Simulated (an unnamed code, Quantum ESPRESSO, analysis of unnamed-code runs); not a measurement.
Entries from a set of simulations; values are calculated unless marked as measured.

**Migration in Al2ZnS4 (Fd-3m): V_S hop (3.3 Å), charge +2 (Quantum ESPRESSO)**

The cell holds 55 atoms: 16 Al, 8 Zn and 31 S. Its edges and angles: a = 9.974 Å, b = 9.974 Å, c = 9.974 Å, α = 90.0°, β = 90.0°, γ = 90.0°. It derives from Al2ZnS4 (space group Fd-3m). Nearest the centre at fractional (0.500, 0.616, 0.500): S55 at 1.57 Å, Al12 at 1.99 Å, Al6 at 1.99 Å, S32 at 2.76 Å, S50 at 2.77 Å, Al1 at 2.99 Å, S29 at 3.08 Å, S43 at 3.08 Å. The cell carries charge +2.

- method: Quantum ESPRESSO plane-wave DFT, PBEsol, GBRV 1.5 PBEsol potentials; relaxation of all atoms of a defect supercell at fixed charge in a uniform background (and 1 further level or step)
- program: Quantum ESPRESSO 7.5
- settings of one run: cutoff 544.228 eV, 200 bands, valence S: 6.0, Al: 3.0, Zn: 20.0 e, potential kinds S: us, Al: us, Zn: us, k points one point (1/4, 1/4, 1/4)
- cost: 3 runs, 45 min in all on 16 MPI ranks of Arm Neoverse N1, shared host (the runs of this entry)
- notes: The cell carries charge +2 in a uniform background. The program’s warnings: negative rho.
- barrier forward: 2.12 eV
- barrier backward: 2.12 eV
- end less start: 0.00 eV
- hop length: 3.13 Å
- band iterations, as the log counts them: 4

The top of the band lies 2.12 eV above the start and 2.12 eV above the end, which are alike in energy and neighbours. With an assumed prefactor of 1e13 per second it gives one hop a second along this one path at about 820 K; whether such hops link up through the crystal wasn't checked.

[Hosts, paths, dates, database ids (printed as entryN), source tags and the programs' standing remarks are cut or masked in the printed files.]
